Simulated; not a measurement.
# Monolayer SrBr2: surface electronic structure, part 4 of 4

Aim: the bands that angle-resolved photoemission would see on monolayer SrBr2, and the vacuum level.

DFT, r2SCAN, plane-wave PAW, default files, scalar-relativistic (the session's first sound run).

So far, gap on the k-mesh (eV): step 2 (the crystal that the slab is cut from) 4.16.

## Step 5: With spin–orbit coupling

This step: DFT, r2SCAN, plane-wave PAW, default files, with spin-orbit coupling.

Spin–orbit coupling splits and shifts levels of heavy atoms, so the bands are solved again with spinors.

Contents of input.yaml:

```yaml
crystal:
  lattice:
    - [4.4467715445, 0.0, 0.0]
    - [0.0, 7.7644517532, 0.0]
    - [0.0, 0.0, 18.35748]
  atoms:
    - { symbol: Br, position: [0.75, 0.6345650823, 0.5887299449] }
    - { symbol: Br, position: [0.75, 0.1427668454, 0.5887317371] }
    - { symbol: Sr, position: [0.25, 0.3886680723, 0.5393268084] }
    - { symbol: Sr, position: [0.75, 0.8886680723, 0.4606731916] }
    - { symbol: Br, position: [0.25, 0.6427668454, 0.4112682629] }
    - { symbol: Br, position: [0.25, 0.1345650823, 0.4112700551] }
kpoints:
  mp_grid: { grid: [6, 4, 1] }
  band_path:
    path:
      - [0.5, 0.0, 0.0]
      - [0.0, 0.0, 0.0]
      - [0.0, 0.5, 0.0]
      - [0.5, 0.5, 0.0]
      - [0.5, 0.0, 0.0]
    npoints: 15
scf:
  occupations: { method: fermi_dirac, width: 0.02 }
  n_extra_bands: 28
hamiltonian:
  xc: r2scan
  pseudopotentials: { kind: paw_fr }
output:
  forces: true
  write_potential: true
  volumetric_format: []
  fatbands: true
magnetization:
  noncollinear: true
  spin_orbit: true
```

Command:

```console
> dft run input.yaml --threads 2 --pin off --max-ram 4096MiB --backend cpu --events-out ev --progress --plain --runs-dir out
```

Numbers of over 12 decimals in the logs are rounded to 6 here.

Log:

```text
[...]
non-collinear run that drives no moment, with spin-orbit: no starting moment large enough to seed its density (crystal.atoms[].spin), no starting occupations that ask for one, no magnetisation constraint and no magnetic field, so the semilocal B_xc is pinned to zero
Crystal: 6 atoms, lattice volume = 633.824 Å³
Basis set: ecut = 500 eV, 16139 PW (Γ), exchange–correlation on 144×240×540 points (64 copies of the dense FFT grid, shifted against one another)
Bands: 76, of which v1, the nominal top of the filled ones, is band 48 counted from 1 (47 counted from 0)
Symmetry: 8 space group operations + 8 with time reversal
[...]
k-points: 12 of 24
Projection manifold: j_resolved (fully-relativistic pseudo-atomic orbitals)
[...]
SCF iter   1: F=—  HF=-18273.560434 eV  |F-HF|=—  |Δ(HF+E_count)|=         —  Δρ=1.28e-2  dr2=2.38e0  dr2_τ=1.66e-2  dr2_m=0.00e0 (ungated)  ethr=3.10e-3  |M|=0.00e0 ∫|m|=0.00e0 μB  |m|>n=0.0e0 m-floor=0.0e0 τ_xc=0.0e0  β_m=0.30  ⟨swp⟩=11.3  Hψ=3170  notcnv=0  defer=100
[...]
spin=Noncollinear: Resta preconditioning applied to the charge; magnetization (m_x, m_y, m_z) channels mix plain (no charge-response kernel on spin).
SCF iter   2: F=—  HF=-18273.120154 eV  |F-HF|=—  |Δ(HF+E_count)|=   4.40e-1  Δρ=7.58e-3  dr2=7.47e-1  dr2_τ=2.56e-3  dr2_m=0.00e0 (ungated)  ethr=3.10e-3  |M|=0.00e0 ∫|m|=0.00e0 μB  |m|>n=0.0e0 m-floor=0.0e0 τ_xc=0.0e0  β_m=0.48  ⟨swp⟩=3.9  Hψ=772  notcnv=0  defer=262
[...]
SCF iter   8: F=-18273.190523 eV  HF=-18273.190523 eV  |F-HF|=5.36e-8  |Δ(HF+E_count)|=   1.65e-7  Δρ=2.61e-6  dr2=3.60e-8  dr2_τ=1.12e-9  dr2_m=0.00e0 (ungated)  ethr=2.08e-10  |M|=0.00e0 ∫|m|=0.00e0 μB  |m|>n=0.0e0 m-floor=0.0e0 τ_xc=0.0e0  ⟨swp⟩=22.8  Hψ=5050  notcnv=0
SCF 1 converged in 8 iterations: F = -18273.190523 eV  dr2 = 3.60e-8
[...]
SCF converged after 8 iterations
Magnetization: |M| = 0.0000 μB,  M = (+0.0000, +0.0000, +0.0000) μB
Absolute magnetization: 0.0000 μB (∫|m|)
  site 0: m = (+0.0000, +0.0000, +0.0000) μB, |m| = 0.0000 μB  (R = 1.27 Å)
  site 1: m = (+0.0000, +0.0000, +0.0000) μB, |m| = 0.0000 μB  (R = 1.27 Å)
  site 2: m = (+0.0000, +0.0000, +0.0000) μB, |m| = 0.0000 μB  (R = 1.27 Å)
  site 3: m = (+0.0000, +0.0000, +0.0000) μB, |m| = 0.0000 μB  (R = 1.27 Å)
  site 4: m = (+0.0000, +0.0000, +0.0000) μB, |m| = 0.0000 μB  (R = 1.27 Å)
  site 5: m = (+0.0000, +0.0000, +0.0000) μB, |m| = 0.0000 μB  (R = 1.27 Å)
Free energy (F): -18273.190523 eV
[...]
Internal energy: -18273.190523 eV  (E = F + TS)
E sigma→0 (E₀):  -18273.190523 eV
Fermi energy:    -1.500010 eV
[...]
--- Forces (eV/Å), atoms counted from 1 ---
  atom   1  Br     0.00000000     0.00084710     0.01591717
  atom   2  Br    -0.00000000    -0.00084710     0.01591717
  atom   3  Sr     0.00000000     0.00000000     0.00362242
  atom   4  Sr     0.00000000     0.00000000    -0.00362242
  atom   5  Br    -0.00000000    -0.00084710    -0.01591717
  atom   6  Br     0.00000000     0.00084710    -0.01591717
  max |Σ_I F_I| component: 3.47e-18 eV/Å
--- Band table (eV; the first three rows and the last of 12) ---
  k-point 0: bands = [... 44 lower, -4.2761, -4.2761, -4.2143, -4.2143, 1.1855, 1.1855, 1.5097, 1.5097, ... 24 higher]
  k-point 1: bands = [... 44 lower, -4.5162, -4.5162, -4.3978, -4.3978, 1.5536, 1.5536, 1.6084, 1.6084, ... 24 higher]
  k-point 2: bands = [... 44 lower, -4.4954, -4.4954, -4.4954, -4.4954, 1.7689, 1.7689, 1.7689, 1.7689, ... 24 higher]
  k-point 11: bands = [... 44 lower, -4.6012, -4.6012, -4.6012, -4.6012, 1.9503, 1.9503, 1.9503, 1.9503, ... 24 higher]
```

Run time: 36 min. Hardware: 2 threads of Arm Neoverse N1, shared host; peak memory 3.5 GiB.

This step gave:

```yaml
free_energy: -18273.1905 eV
fermi_energy: -1.500 eV
gap_on_the_k_mesh: 5.389 eV
gap_on_the_path: 5.389 eV
least_direct_gap_on_the_path: 5.400 eV
valence_top_on_path: 0 eV
ionisation_potential_upper_face: 7.358 eV
upper_vacuum_level_less_the_lowest_empty_level_kohn_sham_affinity: 1.969 eV
ionisation_potential_lower_face: 7.358 eV
```

Electronic bands along the path, in eV, zero at the valence-band maximum; v1 is the highest filled band, c1 the lowest empty one:

```csv
point,v4,v3,v2,v1
X,-0.17,-0.17,-0.17,-0.17
0.47 of the way,-0.18,-0.18,-0.03,-0.03
Γ,-0.07,-0.07,-0.01,-0.01
0.53 of the way,-0.34,-0.34,-0.20,-0.20
Y,-0.29,-0.29,-0.29,-0.29
0.47 of the way,-0.28,-0.28,-0.28,-0.28
S,-0.40,-0.40,-0.40,-0.40
0.47 of the way,-0.40,-0.40,-0.28,-0.28
X,-0.17,-0.17,-0.17,-0.17
```

Side by side:

```csv
quantity,this run,base run,difference
"ionisation potential, upper face (eV)",7.3579,7.4197,-0.0618
upper vacuum level less the lowest empty level (Kohn–Sham affinity) (eV),1.9693,1.9706,-0.00130
gap on the k-mesh (eV),5.3886,5.4491,-0.0605
```

The two runs differ clearly in the gap on the k-mesh: 5.39 eV against 5.45 eV.

## Step 6: Density and potential on the grid

This step: DFT, r2SCAN, plane-wave PAW, default files, scalar-relativistic.

The density, the localisation function and the potential are written on the grid, to look at the bonding.

Changes to input.yaml since step 5:

```diff
@@ -14,23 +14,13 @@
   mp_grid: { grid: [6, 4, 1] }
-  band_path:
-    path:
-      - [0.5, 0.0, 0.0]
-      - [0.0, 0.0, 0.0]
-      - [0.0, 0.5, 0.0]
-      - [0.5, 0.5, 0.0]
-      - [0.5, 0.0, 0.0]
-    npoints: 15
 scf:
   occupations: { method: fermi_dirac, width: 0.02 }
-  n_extra_bands: 28
+  n_extra_bands: 8
 hamiltonian:
   xc: r2scan
-  pseudopotentials: { kind: paw_fr }
+  pseudopotentials: { kind: paw }
 output:
   forces: true
+  write_density: true
   write_potential: true
-  volumetric_format: []
-  fatbands: true
-magnetization:
-  noncollinear: true
-  spin_orbit: true
+  elf: true
+  volumetric_format: npy
```

Log:

```text
[...]
Crystal: 6 atoms, lattice volume = 633.824 Å³
Basis set: ecut = 500 eV, 16139 PW (Γ), exchange–correlation on 144×240×540 points (64 copies of the dense FFT grid, shifted against one another)
Bands: 32, of which v1, the nominal top of the filled ones, is band 24 counted from 1 (23 counted from 0)
Symmetry: 8 space group operations
[...]
k-points: 12 of 24
[...]
SCF iter   1: F=—  HF=-18295.524763 eV  |F-HF|=—  |Δ(HF+E_count)|=         —  Δρ=1.47e-3  dr2=2.56e-2  dr2_τ=2.03e-2  ethr=1.77e-3  ⟨swp⟩=15.7  Hψ=3183  notcnv=0
[...]
SCF iter   6: F=-18295.628785 eV  HF=-18295.628785 eV  |F-HF|=1.71e-7  |Δ(HF+E_count)|=   1.25e-6  Δρ=3.36e-6  dr2=6.96e-8  dr2_τ=5.75e-9  ethr=2.08e-10  ⟨swp⟩=22.2  Hψ=4142  notcnv=0
SCF 1 converged in 6 iterations: F = -18295.628785 eV  dr2 = 6.96e-8
[...]
SCF converged after 6 iterations
Free energy (F): -18295.628785 eV
[...]
Internal energy: -18295.628785 eV  (E = F + TS)
E sigma→0 (E₀):  -18295.628785 eV
Fermi energy:    -1.531732 eV
[...]
--- Forces (eV/Å), atoms counted from 1 ---
  atom   1  Br     0.00000000     0.00061302     0.01520545
  atom   2  Br     0.00000000    -0.00061302     0.01520545
  atom   3  Sr     0.00000000     0.00000000     0.00386909
  atom   4  Sr     0.00000000     0.00000000    -0.00386909
  atom   5  Br     0.00000000    -0.00061302    -0.01520545
  atom   6  Br     0.00000000     0.00061302    -0.01520545
  max |Σ_I F_I| component: 1.08e-19 eV/Å
--- Band table (eV; the first three rows and the last of 12) ---
  k-point 0: bands = [... 20 lower, -4.7013, -4.4536, -4.3191, -4.2834, 1.1846, 1.5084, 1.9124, 2.5696, ... 4 higher]
  k-point 1: bands = [... 20 lower, -4.6740, -4.6498, -4.5815, -4.4826, 1.5576, 1.6026, 1.9046, 2.5497, ... 4 higher]
  k-point 2: bands = [... 20 lower, -4.6786, -4.6786, -4.6097, -4.6097, 1.7690, 1.7690, 2.3233, 2.3233, ... 4 higher]
  k-point 11: bands = [... 20 lower, -4.7684, -4.7684, -4.6674, -4.6674, 1.9499, 1.9499, 2.3728, 2.3728, ... 4 higher]
```

The job ended after 45 s (2 threads; peak memory 2 GiB).

Numbers from this step:

```yaml
free_energy: -18295.6288 eV
fermi_energy: -1.532 eV
gap_on_the_k_mesh: 5.449 eV
ionisation_potential_upper_face: 7.420 eV
upper_vacuum_level_less_the_lowest_empty_level_kohn_sham_affinity: 1.971 eV
ionisation_potential_lower_face: 7.420 eV
```

Electrostatic potential energy in the cb plane at fractional x = 0.250, with atoms of Sr and Br within 0.2 Å of it. With pseudopotentials it is smooth inside the atoms' cores, unlike the true potential.

Values in eV, 10 rows by 16 columns, each cell a mean:
```
  3   3   3   3   3   3   1   1   1   3   3   3   3   3   3   3
  3   3   3   3   3   3   1   1   1   3   3   3   3   3   3   3
  3   3   3   3   3   1 -26  -6   2   3   3   3   3   3   3   3
  3   3   3   3   3  -2 -49 -19   0   1   3   3   3   3   3   3
  3   3   3   3   3   2 -21  -6 -10  -4   1   3   3   3   3   3
  3   3   3   3   3   3   2  -5 -45 -22   0   2   3   3   3   3
  3   3   3   3   3   3   2  -5 -45 -22   0   2   3   3   3   3
  3   3   3   3   3   2 -22  -7  -9  -4   2   3   3   3   3   3
  3   3   3   3   3  -2 -49 -19   1   1   3   3   3   3   3   3
  3   3   3   3   3   1 -25  -6   2   3   3   3   3   3   3   3
```
Columns run along c (18.4 Å; values clipped at the 3rd and 97th percentile), rows up along b (7.8 Å). Atoms in or near the plane, at fractional coordinates: Sr at (0.54, 0.39), Br at (0.41, 0.64), Br at (0.41, 0.13).

ELF in the cb plane at fractional x = 0.250, with atoms of Sr and Br within 0.2 Å of it. It is the smooth field of the valence electrons, not physical close to the nuclei.

Ten even steps from '0' (0.00) to '9' (0.88), each cell a mean:
```
00000000000000135666530000000000000000000000
00000000000000000111000000000000000000000000
00000000000000012333210000000000000000000000
00000000000001257888741000000000000000000000
00000000000002589989972000000000000000000000
00000000000013799416983000000000000000000000
00000000000014799205982000000000000000000000
00000000000013699869950110000000000000000000
00000000000001479999614774100000000000000000
00000000000000134665139899500000000000000000
00000000000000000000069339820000000000000000
00000000000000001221059669710000000000000000
00000000000001257888317998300000000000000000
00000000000002589999831442000000000000000000
00000000000013799527971000000000000000000000
00000000000013799204983000000000000000000000
00000000000013689758973000000000000000000000
00000000000002479999862000000000000000000000
```
Columns run along c (18.4 Å), rows up along b (7.8 Å). Atoms in or near the plane, at fractional coordinates: Sr at (0.54, 0.39), Br at (0.41, 0.64), Br at (0.41, 0.13).

Valence density in the cb plane at fractional x = 0.250, with atoms of Sr and Br within 0.2 Å of it. It is the smooth field of the valence electrons, not physical close to the nuclei.

Ten steps, logarithmic in the rise over the least value, from '0' (0.0 e/Å³) to '9' (2.5 e/Å³), each cell a mean:
```
00000000000000023444321000000000000000000000
00000000000000011222210000000000000000000000
00000000000000012333210000000000000000000000
00000000000000124565421000000000000000000000
00000000000000246787642100000000000000000000
00000000000000257778742111100000000000000000
00000000000001257768752111110000000000000000
00000000000000247888643332110000000000000000
00000000000000135676545775310000000000000000
00000000000000012344358998510000000000000000
00000000000000001222369999620000000000000000
00000000000000011222369999620000000000000000
00000000000000123555447887410000000000000000
00000000000000146777644553210000000000000000
00000000000000257878742221110000000000000000
00000000000001257758752111100000000000000000
00000000000000257888642111000000000000000000
00000000000000135776531000000000000000000000
```
Columns run along c (18.4 Å), rows up along b (7.8 Å). Atoms in or near the plane, at fractional coordinates: Sr at (0.54, 0.39), Br at (0.41, 0.64), Br at (0.41, 0.13).

## Step 7: Spin texture

This step: DFT, r2SCAN, plane-wave PAW, default files, with spin-orbit coupling.

Spinor states on a small grid round the zone centre. With an inversion centre and no moments every level is a pair of opposite spins, so no net spin is expected.

Changes to input.yaml since step 6:

```diff
@@ -14,13 +14,27 @@
   mp_grid: { grid: [6, 4, 1] }
+  band_path:
+    path:
+      - [-0.1061589, -0.1853626, 0.0]
+      - [-0.0796191, -0.1853626, 0.0]
+      - [-0.0530794, -0.1853626, 0.0]
+      - [-0.0265397, -0.1853626, 0.0]
+      - [0.0, -0.1853626, 0.0]
+      - [0.0265397, -0.1853626, 0.0]
+      # [... 73 more points ...]
+      - [0.0796191, 0.1853626, 0.0]
+      - [0.1061589, 0.1853626, 0.0]
+    npoints: 1
 scf:
   occupations: { method: fermi_dirac, width: 0.02 }
-  n_extra_bands: 8
+  n_extra_bands: 28
 hamiltonian:
   xc: r2scan
-  pseudopotentials: { kind: paw }
+  pseudopotentials: { kind: paw_fr }
 output:
   forces: true
-  write_density: true
   write_potential: true
-  elf: true
-  volumetric_format: npy
+  volumetric_format: []
+  fatbands: true
+magnetization:
+  noncollinear: true
+  spin_orbit: true
```

Log:

```text
Warning: the atoms were moved onto the symmetric positions of the space group found under crystal.symmetry.tolerance 1.0e-5 (fractional; no operation is sought that the atoms, as they stand in a round, miss by more than twice it, and no atom is moved by as much as it), and the run uses the moved positions. Before a round's move an operation carried an atom to 3.47e-5 Å from where it should land, the largest such dist [...]
scf.n_extra_bands = 28 over 48 filled bands (N_el = 48.0): the run solves 76 bands
Engine: dft, aarch64-unknown-linux-gnu
Pseudopotentials: kind: paw_fr
Pseudopotential: Br, paw_fr, valence charge 7, recommended cutoff 500 eV (meta_gga), Br.paw#standard-fr
Pseudopotential: Sr, paw_fr, valence charge 10, recommended cutoff 500 eV (meta_gga), Sr.paw#standard-fr
Functional definition: r2SCAN
  parameter k0 = 0.174
  parameter k1 = 0.065
  parameter a1 = 4.9479
  exchange = r2scan_x(k0 = k0, k1 = k1, a1 = a1)
  correlation = r2scan_c
non-collinear run that drives no moment, with spin-orbit: no starting moment large enough to seed its density (crystal.atoms[].spin), no starting occupations that ask for one, no magnetisation constraint and no magnetic field, so the semilocal B_xc is pinned to zero
Crystal: 6 atoms, lattice volume = 633.824 Å³
Basis set: ecut = 500 eV, 16139 PW (Γ), exchange–correlation on 144×240×540 points (64 copies of the dense FFT grid, shifted against one another)
Bands: 76, of which v1, the nominal top of the filled ones, is band 48 counted from 1 (47 counted from 0)
Symmetry: 8 space group operations + 8 with time reversal
Magnetic group: BNS 59.406 (UNI 504), of the structure as read, at distance tolerance 8.6e-5 Å
k-points: 12 of 24
Projection manifold: j_resolved (fully-relativistic pseudo-atomic orbitals)
Non-local potential: Br, projectors of the file, l = 0: 2, l = 1: 4, l = 2: 4
Non-local potential: Sr, projectors of the file, l = 0: 3, l = 1: 4, l = 2: 4
PAW form: soft (Blöchl's): semilocal exchange-correlation on the pseudo side does not see the compensation charge
PAW frozen core: Br, regenerated for the run's functional (the file was generated under x = pbe(κ = 0.804, μ = 0.219515), c = pbe(β = 0.066725))
PAW frozen core: Sr, regenerated for the run's functional (the file was generated under x = pbe(κ = 0.804, μ = 0.219515), c = pbe(β = 0.066725))
PAW one-centre angular grid: Br, 302 points (default); XC on 160 Gauss nodes
PAW one-centre angular grid: Sr, 302 points (default); XC on 160 Gauss nodes
Initial density: superposition of atomic densities (neutral atoms: chi_scale 0, normalization atom)
Initial wavefunctions: pseudopotential atomic-orbital guess
Functional: x = r2scan, c = r2scan; τ floored in thin density (d = 2e-4 eV/Å³)
SCF iter   1: F=—  HF=-18273.560434 eV  |F-HF|=—  |Δ(HF+E_count)|=         —  Δρ=1.28e-2  dr2=2.38e0  dr2_τ=1.66e-2  dr2_m=0.00e0 (ungated)  ethr=3.10e-3  |M|=0.00e0 ∫|m|=0.00e0 μB  |m|>n=0.0e0 m-floor=0.0e0 τ_xc=0.0e0  β_m=0.30  ⟨swp⟩=11.3  Hψ=3170  notcnv=0  defer=100
preconditioner: auto → Resta (q_TF=auto, 1.775 Å⁻¹)  ε∞=1.4  [insulator: Δε(μ)=5.810 eV  Ē_g=14.164 eV  σ=0.020 eV  W_gap=1.00  n_scr=72 (ndim 8)  ℏωp=9.3 eV  f_vac=0.607  D(μ)=0.00/eV (n_scr^D=0)  ε∞_Penn≈1.4  vacuum switching on, ρ_ref=1.5e-2 e/Å³]
spin=Noncollinear: Resta preconditioning applied to the charge; magnetization (m_x, m_y, m_z) channels mix plain (no charge-response kernel on spin).
SCF iter   2: F=—  HF=-18273.120154 eV  |F-HF|=—  |Δ(HF+E_count)|=   4.40e-1  Δρ=7.58e-3  dr2=7.47e-1  dr2_τ=2.56e-3  dr2_m=0.00e0 (ungated)  ethr=3.10e-3  |M|=0.00e0 ∫|m|=0.00e0 μB  |m|>n=0.0e0 m-floor=0.0e0 τ_xc=0.0e0  β_m=0.48  ⟨swp⟩=3.9  Hψ=772  notcnv=0  defer=262
SCF iter   3: F=—  HF=-18273.163293 eV  |F-HF|=—  |Δ(HF+E_count)|=   4.31e-2  Δρ=2.37e-3  dr2=4.04e-2  dr2_τ=3.00e-4  dr2_m=0.00e0 (ungated)  ethr=1.56e-3  |M|=0.00e0 ∫|m|=0.00e0 μB  |m|>n=0.0e0 m-floor=0.0e0 τ_xc=0.0e0  β_m=0.64  ⟨swp⟩=3.0  Hψ=541  notcnv=0  defer=262
SCF iter   4: F=—  HF=-18273.190902 eV  |F-HF|=—  |Δ(HF+E_count)|=   2.76e-2  Δρ=6.16e-4  dr2=5.39e-3  dr2_τ=4.68e-5  dr2_m=0.00e0 (ungated)  ethr=8.43e-5  |M|=0.00e0 ∫|m|=0.00e0 μB  |m|>n=0.0e0 m-floor=0.0e0 τ_xc=0.0e0  β_m=0.58  ⟨swp⟩=3.5  Hψ=627  notcnv=0  defer=262
SCF iter   5: F=—  HF=-18273.190377 eV  |F-HF|=—  |Δ(HF+E_count)|=   5.25e-4  Δρ=1.64e-4  dr2=1.70e-4  dr2_τ=3.36e-6  dr2_m=0.00e0 (ungated)  ethr=1.12e-5  |M|=0.00e0 ∫|m|=0.00e0 μB  |m|>n=0.0e0 m-floor=0.0e0 τ_xc=0.0e0  β_m=0.67  ⟨swp⟩=2.3  Hψ=511  notcnv=0  defer=262
SCF iter   6: F=—  HF=-18273.190482 eV  |F-HF|=—  |Δ(HF+E_count)|=   1.05e-4  Δρ=4.85e-5  dr2=8.97e-6  dr2_τ=2.13e-7  dr2_m=0.00e0 (ungated)  ethr=3.55e-7  |M|=0.00e0 ∫|m|=0.00e0 μB  |m|>n=0.0e0 m-floor=0.0e0 τ_xc=0.0e0  β_m=0.80  ⟨swp⟩=2.4  Hψ=598  notcnv=0  defer=262
SCF iter   7: F=—  HF=-18273.190523 eV  |F-HF|=—  |Δ(HF+E_count)|=   4.12e-5  Δρ=9.65e-6  dr2=1.24e-6  dr2_τ=4.71e-8  dr2_m=0.00e0 (ungated)  ethr=1.87e-8  |M|=0.00e0 ∫|m|=0.00e0 μB  |m|>n=0.0e0 m-floor=0.0e0 τ_xc=0.0e0  β_m=0.69  ⟨swp⟩=2.2  Hψ=734  notcnv=0  defer=262
SCF iter   8: F=-18273.190523 eV  HF=-18273.190523 eV  |F-HF|=5.36e-8  |Δ(HF+E_count)|=   1.65e-7  Δρ=2.61e-6  dr2=3.60e-8  dr2_τ=1.12e-9  dr2_m=0.00e0 (ungated)  ethr=2.08e-10  |M|=0.00e0 ∫|m|=0.00e0 μB  |m|>n=0.0e0 m-floor=0.0e0 τ_xc=0.0e0  ⟨swp⟩=22.8  Hψ=5050  notcnv=0
SCF 1 converged in 8 iterations: F = -18273.190523 eV  dr2 = 3.60e-8
[...]
NSCF: frozen V_eff on 81 k-points
```

The job ended after 20 min (2 threads; peak memory 3.3 GiB).

The run was cut off at the time limit after its SCF cycle had converged; no result of it is taken.

## Step 8: Summary of results

```
ionisation potential          : 7.42 eV
electron affinity (Kohn–Sham) : 1.97 eV
```

The valence top of monolayer SrBr2 lies 7.42 eV below the vacuum and the lowest empty level 1.97 eV without spin–orbit coupling (7.36 and 1.97 eV with it). The gap on the path is nearly direct (the least direct gap, at Γ, is within 0.03 eV). The scalar-relativistic gap is 1.29 eV wider than in the crystal as given, the usual direction, since the bands that disperse along the stacking narrow in few sheets; relaxation of the sheet may add to it. At 21.2 eV the valence spectrum has its highest listed peaks within 10.8 eV at 0.5 eV (Br 4p) and 1.3 eV (Br 4p). At 1486.7 eV the valence spectrum has its highest listed peaks within 13 eV at 0.5 eV (Br 4p), 1.3 eV (Br 4p) and 12.9 eV (Br 4s), and the deeper Sr 4p line at 15.7 eV is higher still (without the spin–orbit splitting that a measurement shows). The shell named is the one with most of the intensity, cross sections included, not always the one with most states there. In the main run, from 1486.7 eV towards hard X-rays the Br 4s share grows by 12 points, as its cross section falls more slowly with photon energy than those of the shells it gains on. With spin-orbit coupling on, the ionisation potential moves from 7.42 to 7.36 eV. The affinity uses the Kohn–Sham gap, which is too small, so the true affinity is lower and the true ionisation potential usually higher.

[Logs are printed without paths, hosts, clocks, repeated set-up lines and the standing remarks that a program may print on its own settings, such as how far it seeks lower states.]

[Hosts, paths, dates, database ids (printed as entryN), source tags and the programs' standing remarks are cut or masked in the printed files.]

[Maps of the electrostatic potential energy from the program leave out the sawtooth potential of an applied field or a dipole correction, so their vacuum need not be flat; work functions include it.]
